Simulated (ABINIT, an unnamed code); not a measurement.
# YbP (Fm-3m): from the cell to the phonon bands

Aim: the phonon dispersion of YbP (Fm-3m), checked by a second program.

Method: DFT PBE, scalar-relativistic, plane waves, PseudoDojo norm-conserving, 4f in core pseudopotentials, in ABINIT 10.8.3.

Most raw output is cut from this account.

### 1. The structure

It takes space group Fm-3m (No. 225, cubic). The conventional cell has a = 5.551 Å, b = 5.551 Å, c = 5.551 Å, α = 90.00°, β = 90.00°, γ = 90.00°. Yb has 6 P at 2.78 Å nearest. P has 6 Yb at 2.78 Å nearest. Farther neighbours are not listed.

### 2. A probe with smearing

A first run with smearing and empty bands tells whether the crystal has a gap, which decides between fixed occupations and smearing later on.

probe.abi reads:

```
# ground state
tolvrs 1.0d-08
prtden 1
prtwf 1

# basis, mesh and filling
ecut 19.0
ngkpt 6 6 6
nshiftk 1
shiftk 0.0 0.0 0.0
istwfk *1
occopt 7
tsmear 0.005
nband 14
nstep 100
diemac 9.0
prtebands 0
prtgsr 0

# cell and atoms
acell 3*1.0 Angstrom
rprim 
    0.0 2.77575 2.77575
    2.77575 0.0 2.77575
    2.77575 2.77575 0.0
ntypat 2
znucl 70 15
natom 2
typat 1 2
xred 
    0.5 0.5 0.5
    0.0 0.0 0.0
pp_dirpath "./pseudo"
pseudos "Yb.upf, P.upf"
```

On the command line:

```
$ OMP_NUM_THREADS=1 mpirun -n 4 abinit probe.abi > probe.log
```

Hardware: 4 MPI ranks of Arm Neoverse V2, shared host.

Read from the output:

```
volume per atom   : 21.39 Å³
pressure          : -3.440 GPa
gap on the k-mesh : 0 eV
```

No gap opens on this mesh, so smearing is kept; the printed pressure holds the stress of the finite basis too.

### 3. Relaxation

The harmonic expansion needs vanishing forces, and a free crystal bears no stress, so cell and atoms are brought to rest. Stress is more sensitive to the basis than forces are: the last 3 Ha under the cutoff are smoothed with ecutsm, and the cutoff is raised above that of the later runs.

relax.abi reads:

```
# relaxation
ionmov 2
optcell 2
dilatmx 1.08
ntime 40
tolmxf 1.0d-05
tolvrs 1.0d-14
prtwf 0
prtden 0
chksymtnons 0

# basis, mesh and filling
ecut 25.0
ecutsm 3.0
ngkpt 8 8 8
nshiftk 1
shiftk 0.0 0.0 0.0
istwfk *1
occopt 7
tsmear 0.01
nband 14
nstep 100
diemac 1000000.0
prtebands 0
prtgsr 0

# cell and atoms
acell 3*1.0 Angstrom
rprim 
    0.0 2.77575 2.77575
    2.77575 0.0 2.77575
    2.77575 2.77575 0.0
ntypat 2
znucl 70 15
natom 2
typat 1 2
xred 
    0.5 0.5 0.5
    0.0 0.0 0.0
pp_dirpath "./pseudo"
pseudos "Yb.upf, P.upf"
```

On the command line:

```
$ OMP_NUM_THREADS=1 mpirun -n 4 abinit relax.abi > relax.log
```

Little changed from the start: no atom moved by 0.005 Å and no cell edge by 0.1 %.

This step gave:

```yaml
volume_per_atom: 21.38 Å³
pressure: 8.05e-7 GPa
```

The volume changes by -0.0 % in this run and stands -0.0 % from the first cell.

### 4. Ground state

First-order wavefunctions inherit every error of the ground state, hence the very tight tolvrs. Smearing stays on, as the first look found no gap above 0.3 eV.

gs.abi reads:

```
# ground state
tolvrs 1.0d-16
prtden 1
prtwf 1

# basis, mesh and filling
ecut 19.0
ngkpt 8 8 8
nshiftk 1
shiftk 0.0 0.0 0.0
istwfk *1
occopt 7
tsmear 0.01
nband 14
nstep 100
diemac 1000000.0
prtebands 0
prtgsr 0

# cell and atoms
acell 3*1.0 Angstrom
rprim 
    0.0 2.775619733 2.775619733
    2.775619733 0.0 2.775619733
    2.775619733 2.775619733 0.0
ntypat 2
znucl 70 15
natom 2
typat 1 2
xred 
    0.5 0.5 0.5
    0.0 0.0 0.0
pp_dirpath "./pseudo"
pseudos "Yb.upf, P.upf"
```

On the command line:

```
$ OMP_NUM_THREADS=1 mpirun -n 4 abinit gs.abi > gs.log
```

Numbers from this step:

* pressure: -3.579 GPa

The cell stands at -3.6 GPa: the relaxation ran with a smoothed and higher cutoff, and the difference is a stress of the finite basis. A stress of this size shows a cutoff too low for these files.

### 5. Zone-centre response

At q = 0 one unit cell holds all displacements. The response is solved for single atoms along the cell's directions, and symmetry skips those that follow from others. The crystal is treated as a metal, which screens a static field, so no field response is asked.

dfpt_gamma.abi reads:

```

# common to the responses
getwfk_filepath "gso_WFK"
kptopt 2
nqpt 1
qpt 0.0 0.0 0.0
asr 0
chneut 0

# displacements
rfphon 1
rfatpol 1 2
rfdir 1 1 1
tolvrs 1.0d-10
prtwf 0
prtpot 1

# basis, mesh and filling
ecut 19.0
ngkpt 8 8 8
nshiftk 1
shiftk 0.0 0.0 0.0
istwfk *1
occopt 7
tsmear 0.01
nband 14
nstep 100
diemac 1000000.0
prtebands 0
prtgsr 0

# cell and atoms
acell 3*1.0 Angstrom
rprim 
    0.0 2.775619733 2.775619733
    2.775619733 0.0 2.775619733
    2.775619733 2.775619733 0.0
ntypat 2
znucl 70 15
natom 2
typat 1 2
xred 
    0.5 0.5 0.5
    0.0 0.0 0.0
pp_dirpath "./pseudo"
pseudos "Yb.upf, P.upf"
```

On the command line:

```
$ OMP_NUM_THREADS=1 mpirun -n 4 abinit dfpt_gamma.abi > dfpt_gamma.log
```

Hardware: 4 MPI ranks.

This step gave:

```yaml
largest_acoustic_frequency_at_the_zone_centre_before_the_sum_rule: -1.13 cm⁻¹
highest_optical_zone_centre_mode_no_lo_to_term: 236 cm⁻¹
lowest_optical_zone_centre_mode: 236 cm⁻¹
```

The acoustic modes at Γ come out as far as 1.1 cm⁻¹ from zero, where they should vanish, a small numerical error.

### 6. Phonons on a q mesh

Linear response treats each wavevector of the 2×2×2 mesh in the unit cell; the first-order potentials are kept for the electron-phonon matrix elements.

dfpt_q.abi reads:

```
ndtset 2

# wavevectors
qpt1 0.5 0.0 0.0
qpt2 0.5 0.5 0.0

# displacements
getwfk_filepath "gso_WFK"
getwfq_filepath "gso_WFK"
kptopt 3
nqpt 1
rfphon 1
rfatpol 1 2
rfdir 1 1 1
tolvrs 1.0d-10
prtwf 0
prtpot 1

# basis, mesh and filling
ecut 19.0
ngkpt 8 8 8
nshiftk 1
shiftk 0.0 0.0 0.0
istwfk *1
occopt 7
tsmear 0.01
nband 14
nstep 100
diemac 1000000.0
prtebands 0
prtgsr 0

# cell and atoms
acell 3*1.0 Angstrom
rprim 
    0.0 2.775619733 2.775619733
    2.775619733 0.0 2.775619733
    2.775619733 2.775619733 0.0
ntypat 2
znucl 70 15
natom 2
typat 1 2
xred 
    0.5 0.5 0.5
    0.0 0.0 0.0
pp_dirpath "./pseudo"
pseudos "Yb.upf, P.upf"
```

On the command line:

```
$ OMP_NUM_THREADS=1 mpirun -n 4 abinit dfpt_q.abi > dfpt_q.log
```

Hardware: 4 MPI ranks.

Numbers from this step:

| Item | Value |
| --- | --- |
| lowest mode on the q mesh (acoustic ones at the zone centre apart) | 83.36 cm⁻¹ |

Frequencies (cm⁻¹) before the sum rule at the irreducible wavevectors but Γ, which is solved apart; negative means imaginary. Frequencies by wavevector:

```
q (fractions)  star  mode 1  mode 2  mode 3  mode 4  mode 5  mode 6
      0.5 0 0     4    96.2    96.2   155.5   256.9   256.9   317.2
    0.5 0.5 0     3   83.36   83.36   104.1   246.9   246.9     288
```

### 7. Interpolated phonon bands

anaddb transforms the dynamical matrices to force constants and back along the path; points of the mesh come back as solved, but for the sum rule and, in polar crystals, the LO-TO term at Γ; the rest is interpolation.

anaddb.abi reads:

```
ddb_filepath "all_DDB"
output_file "anaddb.abo"
outdata_prefix "anaddb"
ifcflag 1
ngqpt 2 2 2
nqshft 1
q1shft 0.0 0.0 0.0
asr 1
chneut 0
dipdip 0
dipquad 0
quadquad 0
enunit 0
eivec 0
nph1l 62
qph1l 
    0.0 0.0 0.0 1.0
    0.05 0.0 0.05 1.0
    0.1 0.0 0.1 1.0
    0.15 0.0 0.15 1.0
    0.2 0.0 0.2 1.0
    0.25 0.0 0.25 1.0
    0.3 0.0 0.3 1.0
    0.35 0.0 0.35 1.0
    0.4 0.0 0.4 1.0
    0.45 0.0 0.45 1.0
    0.5 0.0 0.5 1.0
    0.5125 0.025 0.5125 1.0
    0.525 0.05 0.525 1.0
    0.5375 0.075 0.5375 1.0
    0.55 0.1 0.55 1.0
    0.5625 0.125 0.5625 1.0
    0.575 0.15 0.575 1.0
    0.5875 0.175 0.5875 1.0
    0.6 0.2 0.6 1.0
    0.6125 0.225 0.6125 1.0
    0.625 0.25 0.625 1.0
    0.375 0.375 0.75 1.0
    0.3375 0.3375 0.675 1.0
    0.3 0.3 0.6 1.0
    0.2625 0.2625 0.525 1.0
    0.225 0.225 0.45 1.0
    0.1875 0.1875 0.375 1.0
    0.15 0.15 0.3 1.0
    0.1125 0.1125 0.225 1.0
    0.075 0.075 0.15 1.0
    0.0375 0.0375 0.075 1.0
    0.0 0.0 0.0 1.0
    0.05 0.05 0.05 1.0
    0.1 0.1 0.1 1.0
    0.15 0.15 0.15 1.0
    0.2 0.2 0.2 1.0
    0.25 0.25 0.25 1.0
    0.3 0.3 0.3 1.0
    0.35 0.35 0.35 1.0
    0.4 0.4 0.4 1.0
    0.45 0.45 0.45 1.0
    0.5 0.5 0.5 1.0
    0.5 0.475 0.525 1.0
    0.5 0.45 0.55 1.0
    0.5 0.425 0.575 1.0
    0.5 0.4 0.6 1.0
    0.5 0.375 0.625 1.0
    0.5 0.35 0.65 1.0
    0.5 0.325 0.675 1.0
    0.5 0.3 0.7 1.0
    0.5 0.275 0.725 1.0
    0.5 0.25 0.75 1.0
    0.5 0.225 0.725 1.0
    0.5 0.2 0.7 1.0
    0.5 0.175 0.675 1.0
    0.5 0.15 0.65 1.0
    0.5 0.125 0.625 1.0
    0.5 0.1 0.6 1.0
    0.5 0.075 0.575 1.0
    0.5 0.05 0.55 1.0
    0.5 0.025 0.525 1.0
    0.5 0.0 0.5 1.0
```

mrgddb.in reads:

```
all_DDB
merged
3
dfpt_gammao_DDB
dfpt_qo_DS1_DDB
dfpt_qo_DS2_DDB
```

On the command line:

```
$ mrgddb < mrgddb.in > mrgddb.log
$ OMP_NUM_THREADS=1 anaddb anaddb.abi > anaddb.log
```

Hardware: 1 thread.

Read from the output:

* lowest frequency on the path: 0 cm⁻¹

Anaddb. The phonon branches at the labelled points (cm⁻¹):

```
    point  branch 1  branch 2  branch 3  branch 4  branch 5  branch 6
        Γ         0         0         0       236       236       236
  halfway        74        74       109       251       251       264
        X        83        83       104       247       247       288
  halfway        85        94       105       247       254       288
        U        88       105       114       248       270       287
jump to K        88       105       114       248       270       287
  halfway        81        84       124       242       263       279
        Γ         0         0         0       236       236       236
  halfway        73        73       115       245       245       277
        L        96        96       156       257       257       317
  halfway        93       100       137       252       268       300
        W       102       102       107       252       278       278
  halfway        91        96       105       249       258       287
        X        83        83       104       247       247       288
```

All branches are real along the path.

### 8. Sums over the zone

Sums over the zone need many more wavevectors than were solved, so the interpolation is sampled on a dense mesh.

anaddb.abi reads:

```
ddb_filepath "all_DDB"
output_file "anaddb.abo"
outdata_prefix "anaddb"
ifcflag 1
ngqpt 2 2 2
nqshft 1
q1shft 0.0 0.0 0.0
asr 1
chneut 0
dipdip 0
dipquad 0
quadquad 0
prtdos 2
ng2qpt 14 14 14
dosdeltae 4.5563e-06
ntemper 11
temperinc 100.0
tempermin 0.0
```

On the command line:

```
$ OMP_NUM_THREADS=1 anaddb anaddb.abi > anaddb.log
```

Read from the output:

```
share of modes beyond 3i cm⁻¹ on the dense interpolated mesh : 0
zero-point energy per atom                                   : 33.98 meV
heat capacity at 300 K                                       : 23.14 J/(mol atoms K)
vibrational entropy at 300 K                                 : 32.38 J/(mol atoms K)
```

The phonon density of states has structure finer than the step of the table below, so its rows give means over 10 cm⁻¹, whole bins alone (the curve runs from -30 to 346 cm⁻¹). Peaks (cm⁻¹: height): 92.0: 0.143, 250.0: 0.191, 288.0: 0.0831.

Tetrahedra. Phonon density of states against wavenumber; means over each step:

```
wavenumber (cm⁻¹)  phonon density of states (1/cm⁻¹/cell)
                0                                  5.0e-7
               10                                  3.6e-5
               20                                  1.8e-4
               30                                  7.9e-4
               40                                 0.00169
               50                                 0.00313
               60                                 0.00570
               70                                  0.0107
               80                                  0.0270
               90                                  0.0963
              100                                  0.0602
              110                                  0.0203
              120                                  0.0260
              130                                  0.0267
              140                                  0.0153
              150                                 0.00583
              160                                  5.7e-5
              170                                       0
              180                                       0
              190                                       0
              200                                       0
              210                                       0
              220                                       0
              230                                       0
              240                                  0.0156
              250                                   0.104
              260                                  0.0474
              270                                  0.0388
              280                                  0.0235
              290                                  0.0465
              300                                  0.0161
              310                                 0.00711
              320                                  3.5e-4
              330                                       0
```

Harmonic thermodynamic functions per atom, summed over the density of states scaled to three modes an atom; melting is ignored. Thermodynamic functions:

```
T (K)  F_vib (meV/atom)  S (J/mol-atom/K)  C_V (J/mol-atom/K)
    0             33.98                 0                   0
   50             33.51             3.278               6.993
  100             29.91             10.69               14.68
  200              11.9             23.35                21.2
  300            -17.24             32.38               23.14
  400            -54.46             39.16               23.89
  500            -97.93             44.53               24.26
  600            -146.4             48.98               24.47
  700            -199.2             52.76               24.59
  800            -255.6             56.05               24.67
  900            -315.3             58.96               24.73
 1000            -377.8             61.57               24.77
```

At 300 K the heat capacity has reached 93 % of the Dulong-Petit value.

### 9. Cross-check with the unnamed code

A second program on the same cell, potentials, cutoff and meshes tests the implementation of the phonon response, not its convergence.

This step: DFT PBE, scalar-relativistic, plane waves, norm-conserving pseudopotentials, 4f in core (unnamed code).

input.yaml reads:

```yaml
crystal:
  lattice:
    - [0.0, 2.7756197326, 2.7756197326]
    - [2.7756197326, 0.0, 2.7756197326]
    - [2.7756197326, 2.7756197326, 0.0]
  atoms:
    - { symbol: Yb, position: [0.5, 0.5, 0.5] }
    - { symbol: P, position: [0.0, 0.0, 0.0] }
kpoints:
  mp_grid: { grid: [8, 8, 8] }
hamiltonian:
  xc: pbe
  pseudopotentials:
    kind: nc
    paw: { Yb: "pseudopotentials/pbe/nc/lanthanide_3plus/Yb.nc.paw" }
    accuracy: standard
scf:
  occupations: { method: gaussian, width: 0.27211 }
output:
  eigenvalues: true
basis:
  ecutwfc: 517.016
phonons:
  method: dfpt
  qmesh: [2, 2, 2]
  temperatures: { t_max: 1000, t_step: 50 }
  qpath:
    path:
      - [[0.0, 0.0, 0.0], [0.5, 0.0, 0.5], [0.625, 0.25, 0.625]]
      - [[0.375, 0.375, 0.75], [0.0, 0.0, 0.0], [0.5, 0.5, 0.5], [0.5, 0.25, 0.75], [0.5, 0.0, 0.5]]
    npoints: 10
  electrical_resistivity: { temperatures: [77, 300], mesh: [16, 16, 16] }
```

On the command line:

```
$ dft run input.yaml --threads 4 --pin off --max-ram 8192MiB --backend cpu --events-out ev --progress --plain --runs-dir out
```

Elapsed: 24 s, on 4 threads; peak memory 0.92 GiB.

This step gave:

* sum-rule residual before enforcement: 6.27e-5 eV/Å²
* mean frequency: 182.9 cm⁻¹
* Debye temperature (second moment): 375 K
* logarithmic mean frequency: 160.8 cm⁻¹
* highest optical zone-centre mode (no LO-TO term): 236.0 cm⁻¹
* lowest optical zone-centre mode: 236.0 cm⁻¹
* zero-point energy per atom: 34.02 meV
* heat capacity at 300 K: 23.13 J/(mol atoms K)
* vibrational entropy at 300 K: 32.37 J/(mol atoms K)

### 10. Side by side: ABINIT PseudoDojo and the unnamed code, PseudoDojo

Worked out from the results:

| Property | Result |
| --- | --- |
| root-mean-square difference | 0.02 cm⁻¹ |
| largest difference | 0.03 cm⁻¹ |
| root-mean-square difference on the path | 0 cm⁻¹ |
| largest difference on the path | 0.1 cm⁻¹ |

The interpolated bands of the two lie on top of each other.

At the solved wavevectors the largest difference (acoustic modes at Γ apart) is 0.009 % of the highest mode.

### 11. Summary of results

* space group after relaxation: Fm-3m
* volume per atom: 21.4 Å³
* highest optical zone-centre mode (no LO-TO term): 236 cm⁻¹
* q mesh: 2×2×2
* lowest mode on the q mesh (acoustic ones at the zone centre apart): 83.4 cm⁻¹
* zero-point energy per atom: 34.0 meV
* heat capacity at 300 K: 23.1 J/(mol atoms K)
* vibrational entropy at 300 K: 32.4 J/(mol atoms K)
* imaginary modes on the q mesh: none
* largest difference from the unnamed code, PseudoDojo: 0.03 cm⁻¹

What this shows: YbP (Fm-3m) is dynamically stable on the 2×2×2 mesh; its spectrum reaches 317 cm⁻¹. At the PBE level the optical modes of YbP (Fm-3m) at the zone centre lie at 236 cm⁻¹. The base run prints -3.6 GPa, mostly the error of a finite basis; the relaxation, with a smoothed and higher cutoff, had brought the cell to rest. An error of this size shows a cutoff that is short for these files. ABINIT PseudoDojo and the unnamed code, PseudoDojo agree to 0.03 cm⁻¹ (0.009 % of the highest mode compared) on all solved modes but the acoustic ones at Γ, without the LO-TO term. These are harmonic frequencies at zero temperature: anharmonic shifts and linewidths and thermal expansion are left out. Spin-orbit coupling is left out, which can matter for the heavy elements here. In a metal the frequencies hang on the k mesh and the smearing, most of all near Kohn anomalies. The 4f electrons are frozen in the core as for a trivalent ion, so their moments and any magnetic order are left out. The unnamed code warns that the cutoff lies 24 % under the one recommended for these files; agreement at one cutoff is not convergence. Electron-phonon sums were run after this but are left out, since no second program bore their λ out within 30 %; a λ that a log prints is not taken as a result. The q mesh stands for a supercell only 7.9 Å across, so branches between the solved wavevectors are rough.

[Host names and launcher messages were left out of these logs when they were recorded.]

[Logs are printed without paths, hosts, clocks, repeated set-up lines and the standing remarks that a program may print on its own settings, such as how far it seeks lower states.]

[Hosts, paths, dates, database ids (printed as entryN), source tags and the programs' standing remarks are cut or masked in the printed files.]
